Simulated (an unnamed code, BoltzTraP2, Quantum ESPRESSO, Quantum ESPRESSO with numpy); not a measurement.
# Quantum ESPRESSO and the unnamed code on the carriers of BN, part 2 of 4

How far can the band-edge numbers of BN be trusted? Compute them twice, with different programs.

Quantum ESPRESSO 7.5 and the unnamed code; DFT LDA, scalar-relativistic, plane waves, PseudoDojo norm-conserving pseudopotentials.

So far. Step 2 (Ground state, Quantum ESPRESSO): At this level the gap is 3.35 eV on the k-mesh of the self-consistent run, which can miss the band edges.

## Step 4: Effective masses, Quantum ESPRESSO

Central differences along 13 directions give the curvature at each extremum. Two step lengths are used, which the caption names.

The input, bands.in:

```
&CONTROL
  verbosity = 'high'
  calculation = 'bands'
  prefix      = 'x'
  outdir      = './tmp'
  pseudo_dir  = './pseudo'
/
&SYSTEM
  nbnd = 12
  ibrav       = 0
  nat         = 2
  ntyp        = 2
  ecutwfc     = 84.0
  occupations = 'fixed'
/
&ELECTRONS
  diago_full_acc = .true.
  diago_thr_init = 1.0d-9
  conv_thr         = 1.0d-12
  mixing_beta      = 0.7
  electron_maxstep = 100
/
ATOMIC_SPECIES
 B      10.8100  B.upf
 N      14.0070  N.upf
CELL_PARAMETERS angstrom
     2.487321464   -0.002382553    0.002070078
    -1.238464110    2.157076971   -0.001900714
    -0.622002154   -1.079008877    3.247407109
ATOMIC_POSITIONS crystal
 B      0.002546216   0.002246162  -0.006595019
 N      0.336111181   0.668676235   0.993400019
K_POINTS crystal
 106
  -0.500000000 -0.500000000 -0.500000000 1
  -0.484165220 -0.507884307 -0.503959789 1
  -0.500015168 -0.486267621 -0.506869184 1
  -0.499986821 -0.500012100 -0.479326364 1
  -0.488813845 -0.495864789 -0.507657240 1
  -0.488792394 -0.515285305 -0.497942747 1
  -0.488793801 -0.505583603 -0.488181526 1
  -0.488812438 -0.505566491 -0.517418462 1
      [... 98 more points cut here ...]
```

Launch:

```sh
> OMP_NUM_THREADS=1 mpirun -n 4 pw.x -nk 4 -in bands.in > bands.out
```

What it wrote:

```text
[banner, memory and clock lines left out]
Program PWSCF v.7.5

     Atomic positions and unit cell read from directory:
     ./tmp/x.save/

     G-vector sticks info

     bravais-lattice index     =            0
     lattice parameter (alat)  =       4.7004  a.u.
     unit-cell volume          =     117.5176 (a.u.)^3
     number of atoms/cell      =            2
     number of atomic types    =            2
     number of electrons       =         8.00
     number of Kohn-Sham states=           12
     kinetic-energy cutoff     =      84.0000  Ry
     charge density cutoff     =     336.0000  Ry
     Exchange-correlation= SLA  PW   NOGX NOGC
                           (   1   4   0   0   0   0   0)

     celldm(1)=   4.700360  celldm(2)=   0.000000  celldm(3)=   0.000000
     celldm(4)=   0.000000  celldm(5)=   0.000000  celldm(6)=   0.000000

     crystal axes: (cart. coord. in units of alat)
               a(1) = (   0.999999  -0.000958   0.000832 )
               a(2) = (  -0.497910   0.867228  -0.000764 )
               a(3) = (  -0.250069  -0.433803   1.305583 )

     reciprocal axes: (cart. coord. in units 2 pi/alat)
               b(1) = (  1.000233  0.574611  0.382507 )
               b(2) = (  0.000786  1.153888  0.383551 )
               b(3) = ( -0.000637  0.000309  0.765922 )

     PseudoPot. # 1 for B  read from file:
     ./pseudo/B.upf
     Pseudo is Norm-conserving + core correction, Zval =  3.0
     Using radial grid of 1498 points,  4 beta functions with:
                l(1) =   0
                l(2) =   0
                l(3) =   1
                l(4) =   1

     PseudoPot. # 2 for N  read from file:
     ./pseudo/N.upf
     Pseudo is Norm-conserving + core correction, Zval =  5.0
     Using radial grid of 1058 points,  4 beta functions with:
                l(1) =   0
                l(2) =   0
                l(3) =   1
                l(4) =   1

     atomic species   valence    mass     pseudopotential
     B                 3.00    10.81000     B ( 1.00)
     N                 5.00    14.00700     N ( 1.00)

     No symmetry found

   Cartesian axes

     site n.     atom                  positions (alat units)
         1        B      tau(   1) = (   0.0030770   0.0048064  -0.0086099  )
         2        N      tau(   2) = (  -0.2452483   0.1486328   1.2967349  )

   Crystallographic axes

     site n.     atom                  positions (cryst. coord.)
         1        B      tau(   1) = (  0.0025462  0.0022462 -0.0065950  )
         2        N      tau(   2) = (  0.3361112  0.6686762  0.9934000  )

     number of k points=   106
                       cart. coord. in units 2pi/alat
        k(    1) = (  -0.5001909  -0.8644041  -0.7659900), wk =   0.0188679
        k(    2) = (  -0.4843561  -0.8644041  -0.7659900), wk =   0.0188679
        k(    3) = (  -0.5001909  -0.8485693  -0.7659900), wk =   0.0188679
        k(    4) = (  -0.5001909  -0.8644041  -0.7501552), wk =   0.0188679
        k(    5) = (  -0.4889940  -0.8532072  -0.7659900), wk =   0.0188679
        k(    6) = (  -0.4889940  -0.8756010  -0.7659900), wk =   0.0188679
        [...]

                       cryst. coord.
        k(    1) = (  -0.5000000  -0.5000000  -0.5000000), wk =   0.0188679
        k(    2) = (  -0.4841652  -0.5078843  -0.5039598), wk =   0.0188679
        k(    3) = (  -0.5000152  -0.4862676  -0.5068692), wk =   0.0188679
        k(    4) = (  -0.4999868  -0.5000121  -0.4793264), wk =   0.0188679
        k(    5) = (  -0.4888138  -0.4958648  -0.5076572), wk =   0.0188679
        k(    6) = (  -0.4887924  -0.5152853  -0.4979427), wk =   0.0188679
        [...]

     Dense  grid:    12245 G-vectors     FFT dimensions: (  27,  27,  40)

     The potential is recalculated from file :
     ./tmp/x.save/charge-density

     Starting wfcs are    8 randomized atomic wfcs +    4 random wfcs

     Band Structure Calculation
     Davidson diagonalization with overlap

     Computing kpt #:     1  of    27 on this pool

     Computing kpt #:     2  of    27 on this pool

     Computing kpt #:     3  of    27 on this pool

     Computing kpt #:     4  of    27 on this pool

     Computing kpt #:     5  of    27 on this pool

     Computing kpt #:     6  of    27 on this pool

     Computing kpt #:     7  of    27 on this pool

     Computing kpt #:     8  of    27 on this pool

     Computing kpt #:     9  of    27 on this pool

     Computing kpt #:    10  of    27 on this pool

     Computing kpt #:    11  of    27 on this pool

     Computing kpt #:    12  of    27 on this pool

     Computing kpt #:    13  of    27 on this pool

     Computing kpt #:    14  of    27 on this pool

     Computing kpt #:    15  of    27 on this pool

     Computing kpt #:    16  of    27 on this pool

[...]
Computing kpt #:    20  of    27 on this pool

     Computing kpt #:    21  of    27 on this pool

     Computing kpt #:    22  of    27 on this pool

     Computing kpt #:    23  of    27 on this pool

     Computing kpt #:    24  of    27 on this pool

     Computing kpt #:    25  of    27 on this pool

     Computing kpt #:    26  of    27 on this pool

     Computing kpt #:    27  of    27 on this pool

     ethr =  1.00E-09,  avg # of iterations = 28.9

     End of band structure calculation

          k =-0.5002-0.8644-0.7660 (  1534 PWs)   bands (ev):

    -9.4521  -3.9548   0.5597   3.1577   8.3324  14.9792  19.6795  24.1569
    25.7014  26.5898  31.0735  31.6830

          k =-0.4844-0.8644-0.7660 (  1532 PWs)   bands (ev):

    -9.4599  -3.9411   0.5590   3.1419   8.3547  14.9860  19.6755  24.1437
    25.7018  26.5677  31.0694  31.6895

          k =-0.5002-0.8486-0.7660 (  1532 PWs)   bands (ev):

    -9.4531  -3.9485   0.5497   3.1551   8.3417  14.9957  19.6695  24.1452
    25.6970  26.5762  31.0758  31.6907

          k =-0.5002-0.8644-0.7502 (  1534 PWs)   bands (ev):

    -9.4529  -3.9563   0.5600   3.1631   8.3407  14.9797  19.6709  24.0868
    25.7475  26.5899  31.0659  31.5673

     [... levels at further points cut ...]
          k = 0.3846 0.6145 0.3647 (  1533 PWs)   bands (ev):

    -9.0915  -3.4845  -1.9612   5.0597  10.0997  17.0985  18.5571  19.1786
    21.9817  24.8612  28.3308  31.0191

     XML data file, pseudopotentials, collected wavefunctions
```

Numbers from this step:

* gap: 3.245 eV
* least direct gap at the extrema: 5.038 eV

Principal masses from central differences at 0.008 and 0.03 1/Å; none where several bands meet, where no mass tensor could be fitted or where the gap at the point is too small for a parabola; 0.04 and 0.08 1/Å away from Γ, where the plane-wave count jumps with k. Band extrema:

```tsv
band	point	k1	k2	k3	valleys in the zone	degeneracy	E - E_VBM (eV)	direct gap there (eV)	m1 (m_e)	m2 (m_e)	m3 (m_e)	DOS mass of one valley (m_e)	conductivity mass (m_e)	non-parabolicity (1/eV)
conduction	Y_2	-0.5	-0.5	0.5	1	1	3.245	5.175	0.212	0.737	2.29	0.71	0.46	-
valence	(-0.63,0.37,0.13)	0.366	0.366	0.134	2	1	0	5.038	0.652	0.792	1.8	0.977	0.896	-
```

Cartesian directions of the cell. Directional masses, by row:

```tsv
band	point	branch from the edge	offset from the edge (eV)	m along 100 (m_e)	m along 010 (m_e)	m along 001 (m_e)	m along 110 (m_e)	m along 101 (m_e)	m along 011 (m_e)	m along 111 (m_e)
conduction	Y_2	1	0	0.274	0.659	0.738	1.39	0.4	0.695	1.07
valence	(-0.63,0.37,0.13)	1	0	0.683	0.752	1.81	0.78	0.982	1.07	0.961
```

The refined gap is 3.245 eV, 102 meV under the value on the ground-state mesh, which misses an extremum.

## Step 5: Transport from the interpolated bands, Quantum ESPRESSO

The bands are interpolated by star functions and summed on a fine mesh. With rigid bands and one relaxation time τ, the Seebeck coefficient is free of τ and the conductivities scale with it.

This step: DFT LDA, scalar-relativistic, plane waves, PseudoDojo norm-conserving pseudopotentials (Quantum ESPRESSO with numpy post-processing).

This step gave:

```
hole density-of-states mass at 300 K     : 1.31 m_e, all valleys
electron density-of-states mass at 300 K : 0.665 m_e, all valleys; rough where light
gap used                                 : 3.245 eV
```

Mean of the diagonal. The Seebeck coefficient by n-type doping:

```tsv
n-type doping (cm^-3)	600 K (μV/K)	900 K (μV/K)
1.0e17	-	-786
1.0e18	-	-588
3.0e18	-	-493
1.0e19	-	-390
3.0e19	-	-298
1.0e20	-	-202
3.0e20	-	-
1.0e21	-43.7	-68.6
```

Mean of the diagonal. Seebeck coefficient against p-type doping:

```tsv
p-type doping (cm^-3)	600 K (μV/K)	900 K (μV/K)
1.0e17	838	902
1.0e18	639	703
3.0e18	545	609
1.0e19	442	505
3.0e19	348	412
1.0e20	250	311
3.0e20	-	225
1.0e21	100	146
```

Settings: bands on 8×8×8 points, 1434 star functions (5 a point), sums on 60×60×40; no shift of the gap.

The thermal density-of-states mass of electrons, 0.67 mₑ, agrees with 0.71 mₑ from the curvature and the valley count.

## Step 6: Deformation potentials, Quantum ESPRESSO

Levels of different cells share no zero. Differences between bands need none; single edges are taken against the potential at the nuclei.

Central differences at +-0.01; hydro per unit volume strain; mean over a degenerate set; potential at the nuclei: smooth potential under a Gaussian of 0.2 Å, mean over atoms; neither reference gives absolute potentials. Deformation, by row:

```tsv
strain	band	point	kx (Å⁻¹)	ky (Å⁻¹)	kz (Å⁻¹)	dE/d(strain), from the electrostatic potential at the nuclei (eV)	the same from the deepest semicore band (eV)	lowest branch less the mean (eV)	highest branch less the mean (eV)
xx	conduction	Y_2	-1.262	0.731	-0.966	0.034	-	-	-
xx	valence	(-0.63,0.37,0.13)	-0.923	1.316	0.001	5.61	-	-	-
```

(Continued in part 3 of 4.)

[Launcher and loader lines and one remark on files are left out of these logs.]

[Logs are printed without paths, hosts, clocks, repeated set-up lines and the standing remarks that a program may print on its own settings, such as how far it seeks lower states.]

[Hosts, paths, dates, database ids (printed as entryN), source tags and the programs' standing remarks are cut or masked in the printed files.]
